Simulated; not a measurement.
## The substitutional impurity Li_B in BP (F-43m) at charge −2

How does the lattice of BP (F-43m) respond to Li_B at charge −2, and which states lie at the filling edge? The model is a cell of 54 host atoms with 1 B taken out and 1 Li put in.

Calculated with an electronic-structure code; plane-wave PAW DFT, r2SCAN; relaxation and single points of a defect supercell at fixed charge in a uniform background.

## (1) The structure

The cell holds 54 atoms: 26 B, 27 P and 1 Li. Cell: a = 9.623 Å, b = 9.623 Å, c = 9.623 Å, α = 60.0°, β = 60.0°, γ = 60.0°. It derives from BP (space group F-43m). Nearest the centre at fractional (0.667, 0.333, 0.667): Li47 at 0.00 Å, P22 at 1.96 Å, P40 at 1.96 Å, P24 at 1.96 Å, P28 at 1.96 Å, B41 at 3.21 Å, B35 at 3.21 Å, B29 at 3.21 Å. The cell carries charge −2.

Screening for the image-charge correction: ε∞ = 9.31, ε0 = 9.42, computed on the host (DFPT, PBEsol, on the r2SCAN cell), and a cell off the functional's own equilibrium shifts the ionic part.

The cell's shortest repeat is 9.6 Å.

## (2) Relaxation, r2SCAN

Each atom starts 0.05 Å or so off its site in a random direction: a symmetric start keeps its symmetry, and would miss off-centre moves and Jahn–Teller distortions. Forces are taken on a 2×2×2 shifted mesh. The cell holds 2 electrons more than the neutral one, with a uniform background that keeps it neutral on the whole.

File qm2.relax/input.yaml:

```yaml
crystal:
  lattice:
    - [0.0, 6.80455623, 6.80455623]
    - [6.80455623, 0.0, 6.80455623]
    - [6.80455623, 6.80455623, 0.0]
  atoms:
    - { symbol: B, position: [0.0, 0.0, 0.0] }
    - { symbol: P, position: [0.25, 0.25, 0.25] }
    - { symbol: B, position: [0.0, 0.0, 0.33333333] }
    - { symbol: P, position: [0.25, 0.25, 0.58333333] }
    - { symbol: B, position: [0.0, 0.0, 0.66666667] }
    - { symbol: P, position: [0.25, 0.25, 0.91666667] }
    - { symbol: B, position: [0.0, 0.33333333, 0.0] }
    - { symbol: P, position: [0.25, 0.58333333, 0.25] }
    - { symbol: B, position: [0.0, 0.33333333, 0.33333333] }
    - { symbol: P, position: [0.25, 0.58333333, 0.58333333] }
    - { symbol: B, position: [0.0, 0.33333333, 0.66666667] }
    - { symbol: P, position: [0.25, 0.58333333, 0.91666667] }
    - { symbol: B, position: [0.0, 0.66666667, 0.0] }
    - { symbol: P, position: [0.25, 0.91666667, 0.25] }
    - { symbol: B, position: [0.0, 0.66666667, 0.33333333] }
    - { symbol: P, position: [0.25, 0.91666667, 0.58333333] }
    - { symbol: B, position: [0.0, 0.66666667, 0.66666667] }
    - { symbol: P, position: [0.25, 0.91666667, 0.91666667] }
    - { symbol: B, position: [0.33333333, 0.0, 0.0] }
    - { symbol: P, position: [0.58333333, 0.25, 0.25] }
    - { symbol: B, position: [0.33333333, 0.0, 0.33333333] }
    - { symbol: P, position: [0.58333333, 0.25, 0.58333333] }
    - { symbol: B, position: [0.33333333, 0.0, 0.66666667] }
    - { symbol: P, position: [0.58333333, 0.25, 0.91666667] }
    - { symbol: B, position: [0.33333333, 0.33333333, 0.0] }
    - { symbol: P, position: [0.58333333, 0.58333333, 0.25] }
    - { symbol: B, position: [0.33333333, 0.33333333, 0.33333333] }
    - { symbol: P, position: [0.58333333, 0.58333333, 0.58333333] }
    - { symbol: B, position: [0.33333333, 0.33333333, 0.66666667] }
    - { symbol: P, position: [0.58333333, 0.58333333, 0.91666667] }
    - { symbol: B, position: [0.33333333, 0.66666667, 0.0] }
    - { symbol: P, position: [0.58333333, 0.91666667, 0.25] }
    - { symbol: B, position: [0.33333333, 0.66666667, 0.33333333] }
    - { symbol: P, position: [0.58333333, 0.91666667, 0.58333333] }
    - { symbol: B, position: [0.33333333, 0.66666667, 0.66666667] }
    - { symbol: P, position: [0.58333333, 0.91666667, 0.91666667] }
    - { symbol: B, position: [0.66666667, 0.0, 0.0] }
    - { symbol: P, position: [0.91666667, 0.25, 0.25] }
    - { symbol: B, position: [0.66666667, 0.0, 0.33333333] }
    - { symbol: P, position: [0.91666667, 0.25, 0.58333333] }
    - { symbol: B, position: [0.66666667, 0.0, 0.66666667] }
    - { symbol: P, position: [0.91666667, 0.25, 0.91666667] }
    - { symbol: B, position: [0.66666667, 0.33333333, 0.0] }
    - { symbol: P, position: [0.91666667, 0.58333333, 0.25] }
    - { symbol: B, position: [0.66666667, 0.33333333, 0.33333333] }
    - { symbol: P, position: [0.91666667, 0.58333333, 0.58333333] }
    - { symbol: Li, position: [0.66666667, 0.33333333, 0.66666667] }
    - { symbol: P, position: [0.91666667, 0.58333333, 0.91666667] }
    - { symbol: B, position: [0.66666667, 0.66666667, 0.0] }
    - { symbol: P, position: [0.91666667, 0.91666667, 0.25] }
    - { symbol: B, position: [0.66666667, 0.66666667, 0.33333333] }
    - { symbol: P, position: [0.91666667, 0.91666667, 0.58333333] }
    - { symbol: B, position: [0.66666667, 0.66666667, 0.66666667] }
    - { symbol: P, position: [0.91666667, 0.91666667, 0.91666667] }
  host:
    repeats: [3, 3, 3]
    atoms:
      - { symbol: B, position: [0.0, 0.0, 0.0] }
      - { symbol: P, position: [0.75, 0.75, 0.75] }
total_charge: -2
basis:
  ecutwfc: 500
  xc_grid: 2
hamiltonian:
  xc: r2scan
  pseudopotentials: { kind: paw, paw: { folder: soft_1 } }
kpoints:
  mp_grid: { grid: [2, 2, 2], shift: [0.5, 0.5, 0.5] }
scf:
  occupations: { method: fixed }
  max_iter: 60
output:
  forces: true
  charged_corrections:
    epsilon: 9.31
    static_epsilon: 9.42
    defect_position: [0.666667, 0.333333, 0.666667]
relax:
  f_tol: 0.02
  max_steps: 80
  random_displacement: { amplitude: 0.05, seed: 626 }
checkpoint:
  write: "../qm2.relax.run"
  compress: false
  write_wavefunctions: true
  write_every: 100000
```

Command:

```sh
$ dft run input.yaml --threads 4 --pin off --max-ram 7536MiB --backend cpu --events-out ev --progress --plain --runs-dir out
```

Numbers of over 12 decimals in the logs are rounded to 6 here.

The log of the run:

```text
[... repeated set-up lines and file paths are left out, and long positions are rounded to six places ...]
Engine: dft, aarch64-unknown-linux-gnu
Pseudopotentials: kind: paw
Pseudopotential: B, paw, valence charge 3, recommended cutoff 500 eV (meta_gga), soft_1/B.paw
Pseudopotential: P, paw, valence charge 5, recommended cutoff 500 eV (meta_gga), soft_1/P.paw
Pseudopotential: Li, paw, valence charge 3, recommended cutoff 500 eV (meta_gga), soft_1/Li.paw
Functional definition: r2SCAN
  parameter k0 = 0.174
  parameter k1 = 0.065
  parameter a1 = 4.9479
  exchange = r2scan_x(k0 = k0, k1 = k1, a1 = a1)
  correlation = r2scan_c
Crystal: 54 atoms, lattice volume = 630.129 Å³
Basis set: ecut = 500 eV, 16049 PW (Γ), exchange–correlation on 144×144×144 points (8 copies of the dense FFT grid, shifted against one another)
Bands: 163, of which v1, the nominal top of the filled ones, is band 109 counted from 1 (108 counted from 0)
Symmetry: 1 space group operations
k-points: 4 of 8 (time reversal used)
Non-local potential: B, projectors of the file, l = 0: 2, l = 1: 2, l = 2: 1
Non-local potential: P, projectors of the file, l = 0: 2, l = 1: 2, l = 2: 1
Non-local potential: Li, projectors of the file, l = 0: 3, l = 1: 2, l = 2: 1
PAW form: soft (Blöchl's): semilocal exchange-correlation on the pseudo side does not see the compensation charge
PAW frozen core: B, regenerated for the run's functional (the file was generated under x = pbe(κ = 0.804, μ = 0.219515), c = pbe(β = 0.066725))
PAW frozen core: P, regenerated for the run's functional (the file was generated under x = pbe(κ = 0.804, μ = 0.219515), c = pbe(β = 0.066725))
PAW one-centre angular grid: B, 302 points (default); XC on 223 of its mesh's 2233 points in the sphere
PAW one-centre angular grid: P, 302 points (default); XC on 160 Gauss nodes
PAW one-centre angular grid: Li, 302 points (default); XC on 295 of its mesh's 2161 points in the sphere
Initial density: superposition of atomic densities (chi_scale 0.1, normalization cell, long waves kept (reshape's long-wave potential 0.07 eV rms))
Initial wavefunctions: pseudopotential atomic-orbital guess
Functional: x = r2scan, c = r2scan; τ floored in thin density (d = 2e-4 eV/Å³)
SCF iter   1: F=—  HF=-24785.627109 eV  |F-HF|=—  |Δ(HF+E_count)|=         —  Δρ=8.54e-2  dr2=5.63e1  dr2_τ=5.67e0  ethr=3.10e-3  ⟨swp⟩=6.0  Hψ=2469  notcnv=0  defer=198
preconditioner: auto → Resta (q_TF=auto, 2.286 Å⁻¹)  ε∞=4.5  [insulator: Δε(μ)=2.088 eV  Ē_g=11.660 eV  n_scr=136 (ndim 8)  ℏωp=21.7 eV  f_vac=0.000  ε∞_Penn≈4.5]
SCF iter   2: F=—  HF=-24775.522862 eV  |F-HF|=—  |Δ(HF+E_count)|=    1.01e1  Δρ=4.28e-2  dr2=1.25e1  dr2_τ=2.28e-1  ethr=3.10e-3  ⟨swp⟩=3.0  Hψ=1173  notcnv=0  defer=204
SCF iter   3: F=—  HF=-24774.089733 eV  |F-HF|=—  |Δ(HF+E_count)|=    1.43e0  Δρ=8.38e-3  dr2=4.86e-1  dr2_τ=1.77e-2  ethr=3.10e-3  ⟨swp⟩=3.0  Hψ=820  notcnv=0  defer=200
SCF iter   4: F=—  HF=-24774.119542 eV  |F-HF|=—  |Δ(HF+E_count)|=   2.98e-2  Δρ=1.56e-3  dr2=1.59e-2  dr2_τ=1.04e-3  ethr=2.23e-4  ⟨swp⟩=2.0  Hψ=1009  notcnv=0  defer=206
SCF iter   5: F=—  HF=-24774.124474 eV  |F-HF|=—  |Δ(HF+E_count)|=   4.93e-3  Δρ=4.78e-4  dr2=9.46e-4  dr2_τ=6.47e-5  ethr=7.30e-6  ⟨swp⟩=3.0  Hψ=915  notcnv=0  defer=208
SCF iter   6: F=—  HF=-24774.124792 eV  |F-HF|=—  |Δ(HF+E_count)|=   3.18e-4  Δρ=6.43e-5  dr2=3.10e-5  dr2_τ=2.88e-6  ethr=4.34e-7  ⟨swp⟩=2.8  Hψ=1092  notcnv=0  defer=208
SCF iter   7: F=-24774.124795 eV  HF=-24774.124796 eV  |F-HF|=6.46e-7  |Δ(HF+E_count)|=   4.03e-6  Δρ=1.19e-5  dr2=1.37e-6  dr2_τ=1.00e-7  ethr=4.59e-9  ⟨swp⟩=5.2  Hψ=2097  notcnv=0
SCF 1 converged in 7 iterations: F = -24774.124795 eV  dr2 = 1.37e-6
  greatest PAW one-centre occupation: 1.000 electrons in one spin orbital (limit 2), on the Li atom at site 46 (counted from 0), in its partial waves of l = 0
relax step   1: F+E_penalty+E_count = -24774.12479547 eV  Δ(F+E_penalty+E_count) = +0.000e0 eV  max|allowed force component| = 2.307e0 eV/Å  Δτ_max = 0.0000 Å  (7 SCF iters, dr2 threshold 1.00e-5 eV, accepted)
[... the SCF cycles and remarks between the steps are left out from here to the last step ...]
relax step   2: F+E_penalty+E_count = -24775.70313621 eV  Δ(F+E_penalty+E_count) = -1.578e0 eV  max|allowed force component| = 1.088e0 eV/Å  Δτ_max = 0.0855 Å  (5 SCF iters, dr2 threshold 1.00e-4 eV, accepted)
relax step   3: F+E_penalty+E_count = -24776.19445784 eV  Δ(F+E_penalty+E_count) = -4.913e-1 eV  max|allowed force component| = 1.049e-1 eV/Å  Δτ_max = 0.0647 Å  (4 SCF iters, dr2 threshold 7.40e-5 eV, accepted)
relax step   4: F+E_penalty+E_count = -24776.19723401 eV  Δ(F+E_penalty+E_count) = -2.776e-3 eV  max|allowed force component| = 1.377e-2 eV/Å  Δτ_max = 0.0087 Å  (4 SCF iters, dr2 threshold 6.88e-7 eV, accepted)
iter 1 solved again at ethr=1.88e-10 eV; its pass at ethr=3.10e-3 eV (dr2=4.11e-7 eV) is discarded
SCF iter   1: F=—  HF=-24776.197234 eV  |F-HF|=—  |Δ(HF+E_count)|=         —  Δρ=6.81e-6  dr2=4.11e-7  dr2_τ=1.39e-8  ethr=1.88e-10  ⟨swp⟩=1.0  Hψ=1536  notcnv=0  defer=208
SCF iter   2: F=—  HF=-24776.197234 eV  |F-HF|=—  |Δ(HF+E_count)|=   1.92e-8  Δρ=4.18e-6  dr2=1.33e-7  dr2_τ=1.56e-9  ethr=1.88e-10  ⟨swp⟩=2.0  Hψ=905  notcnv=0  defer=208
SCF iter   3: F=-24776.197234 eV  HF=-24776.197234 eV  |F-HF|=1.36e-9  |Δ(HF+E_count)|=   4.49e-8  Δρ=7.44e-7  dr2=3.75e-9  dr2_τ=2.04e-10  ethr=4.59e-11  ⟨swp⟩=5.0  Hψ=1877  notcnv=0
SCF 5 converged in 3 iterations: F = -24776.197234 eV  dr2 = 3.75e-9
relax step   5: F+E_penalty+E_count = -24776.19723412 eV  Δ(F+E_penalty+E_count) = -1.084e-7 eV  max|allowed force component| = 1.374e-2 eV/Å  Δτ_max = 0.0000 Å  (3 SCF iters, accepted)
NSCF: frozen V_eff on 4 k-points
the band table was solved once a step of the walk had ended and its energy, with any forces and stress, was formed, with the checks that follow a solve (3964 applications of the Hamiltonian). They found nothing against the state; [...]
iter 1 solved again at ethr=1.72e-12 eV; its pass at ethr=3.10e-3 eV (dr2=3.75e-9 eV) is discarded
SCF iter   1: F=—  HF=-24776.197234 eV  |F-HF|=—  |Δ(HF+E_count)|=         —  Δρ=7.44e-7  dr2=3.75e-9  dr2_τ=2.03e-10  ethr=1.72e-12  ⟨swp⟩=2.0  Hψ=2241  notcnv=0
SCF iter   2: F=-24776.197234 eV  HF=-24776.197234 eV  |F-HF|=6.00e-10  |Δ(HF+E_count)|=   1.07e-9  Δρ=4.78e-7  dr2=1.55e-9  dr2_τ=1.87e-11  ethr=1.72e-12  ⟨swp⟩=2.0  Hψ=1104  notcnv=0
SCF 6 converged in 2 iterations: F = -24776.197234 eV  dr2 = 1.55e-9
NSCF: frozen V_eff on 4 k-points
the band table was solved once a step of the walk had ended and its energy, with any forces and stress, was formed, with the checks that follow a solve (2457 applications of the Hamiltonian). They found nothing against the state; [...]
SCF converged after 2 iterations
Free energy (F): -24776.197234 eV
Harris-Foulkes:  -24776.197234 eV  (|F-HF|=6.00e-10)
Internal energy: -24776.197234 eV  (E = F + TS)
E sigma→0 (E₀):  -24776.197234 eV
Fermi energy:    9.678666 eV
--- Per-component energies (eV) ---
  E_band       = 443.224217
  E_kinetic    = 3276.536619
  E_local      = -1753.686523  (includes V_loc(G=0)·N_el)
  E_nonlocal   = 1032.804944
  E_hartree    = 500.853255
  E_xc         = -2743.576453
  E_vxc        = -2950.439092  (∫ρ·V_xc dr)
  E_paw        = -17380.469372  (= ΣΔE_a)
  E_vpaw       = -297.688056  (= ΣTr[D̂ρ^β])
  E_aug_tail   = 0.000150  (compensation charges beyond the density's cutoff)
  E_vtau       = 133.989502  (kinetic-family band-sum trace: ∫τ·v_τ [+ j·A + Jᵃ·Aᵃ] dr)
  E_ewald      = -7705.727615
  E_core_change = -2.932238  (= ΣΔE_core)
  E_smearing   = -0.000000  (= −TS)
  E_closure    = 0.000000  (closes the sum)
  E_deformation_potential = -32.581160  (in the stress; not in F)
  Σ components = -24776.197234   (vs F -24776.197234, Δ=0.00e0)
--- Forces (eV/Å), atoms counted from 1 ---
  atom   1  B      0.00140428    -0.00251561    -0.00105576
  atom   2  P     -0.00069183    -0.00738827     0.00466981
  [... 19 atoms left out ...]
  atom  22  P     -0.00291462    -0.00574554    -0.00806347
  [... 1 atom left out ...]
  atom  24  P      0.00176750     0.00371416    -0.00903868
  atom  25  B     -0.00083694    -0.00456879     0.00758895
  [... 2 atoms left out ...]
  atom  28  P      0.00281798    -0.00768648     0.00787726
  atom  29  B     -0.00045260     0.00658674     0.00634446
  [... 5 atoms left out ...]
  atom  35  B     -0.00571203     0.00625495    -0.00578176
  [... 4 atoms left out ...]
  atom  40  P     -0.01147613     0.00398856     0.00198602
  atom  41  B      0.00736104     0.00525685     0.00829277
  [... 3 atoms left out ...]
  atom  45  B      0.00579390     0.00329438     0.00747943
  [... 1 atom left out ...]
  atom  47  Li     0.00433912     0.00988567     0.00582805
  [... 7 atoms left out ...]
  max |Σ_I F_I| component: 6.20e-3 eV/Å
--- Charged-cell corrections in eV (Makov–Payne, q = -2.000 e, ε = 9.420) ---
  F (periodic)     = -24776.197234  (uncorrected; the corrections below are reported, never added to it)
  E_corr1          = +1.029977  (monopole, q²α_M/2εL)
  F Makov-Payne    = -24775.167258  (F + E_corr1; no measured alignment; for a localised charge, not one spread in a band: unchecked)
  no potential alignment in this run, which stands beside a crystal: run the host's input off dft write-host-input, and read the two finished runs by dft place-levels (neither reads a slab, a wire or a sheet, whose cell leaves a vacuum)
--- Band table (eV) ---
  k-point 0: bands = ["-35.1835", "-7.0592", "-6.0339", "-5.4120", [... 155 left out ...] "15.6491", "15.6505", "15.6508", "15.8441"]
  k-point 1: bands = ["-35.1835", "-6.7321", "-6.3657", "-6.0361", [... 155 left out ...] "15.5486", "15.6453", "15.7094", "15.7393"]
  [... further k-points left out ...]
--- Relaxed structure (5 steps of the walk, 5 accepted, 0 SCFs on fresh bases) ---
  F+E_penalty+E_count = -24776.19723412 eV   max|allowed force component| = 1.374e-2 eV/Å
  atoms:
    - { symbol: B, position: [-0.000685, -0.000528, 0.000904] }
    - { symbol: P, position: [0.248161, 0.250598, 0.249810] }
    [... 19 atoms left out ...]
    - { symbol: P, position: [0.578244, 0.244627, 0.579824] }
    [... 1 atom left out ...]
    - { symbol: P, position: [0.577881, 0.244273, 0.932361] }
    - { symbol: B, position: [0.332606, 0.330877, 0.004807] }
    [... 2 atoms left out ...]
    - { symbol: P, position: [0.577813, 0.597169, 0.579506] }
    - { symbol: B, position: [0.332879, 0.330859, 0.666039] }
    [... 5 atoms left out ...]
    - { symbol: B, position: [0.332551, 0.669662, 0.666100] }
    [... 4 atoms left out ...]
    - { symbol: P, position: [0.930690, 0.244348, 0.579485] }
    - { symbol: B, position: [0.664398, -0.000718, 0.666024] }
    [... 3 atoms left out ...]
    - { symbol: B, position: [0.664413, 0.330811, 0.334502] }
    [... 1 atom left out ...]
    - { symbol: Li, position: [0.666355, 0.332893, 0.668038] }
    [... 7 atoms left out ...]
```

Wall time 2.3 min (4 threads of Arm Neoverse V1, shared host); peak memory 3 GiB; 8.6 min of CPU time.

The steps of the relaxation:

```tsv
step	energy less that of the first step (eV)	largest force component (eV/Å)
1	0.0000	2.3069
2	-1.5783	1.0884
3	-2.0697	0.1049
4	-2.0724	0.0138
5	-2.0724	0.0137
```

The atoms that moved most (Å, from the sites as typed, ahead of the random displacement, the mean shift of all atoms taken out):

```tsv
atom	dx	dy	dz	length
P24	0.065	0.065	-0.068	0.114
P28	0.065	-0.068	0.065	0.114
P40	-0.067	0.065	0.065	0.114
P22	-0.063	-0.063	-0.063	0.109
B35	0.014	-0.013	0.023	0.030
B37	0.023	0.014	-0.014	0.030
B11	-0.024	0.013	0.013	0.030
B25	0.013	0.023	-0.013	0.030
```

The largest force component ends at 0.0137 eV/Å, within the tolerance of 0.02 eV/Å. The energy fell by 2.07 eV, counted from the randomly displaced start.

Neighbours of Li47 at the end:

```tsv
atom	distance (Å)
P28	2.076
P24	2.077
P40	2.077
P22	2.079
B53	3.221
B43	3.221
B11	3.222
B25	3.226
B51	3.226
B35	3.227
B5	3.227
B9	3.227
B37	3.227
B29	3.229
B45	3.229
B41	3.230
```

(Part 1 of 2 ends here.)

[Logs are printed without paths, hosts, clocks, repeated set-up lines and the standing remarks that a program may print on its own settings, such as how far it seeks lower states.]

[Hosts, paths, dates, database ids (printed as entryN), source tags and the programs' standing remarks are cut or masked in the printed files.]

[A defect's name tells the site on which it was built; relaxed atoms can leave that site.]

[For some hosts the program warned that the k-mesh of the response run may be too coarse for force constants and the static dielectric constant; such warnings are not shown here.]
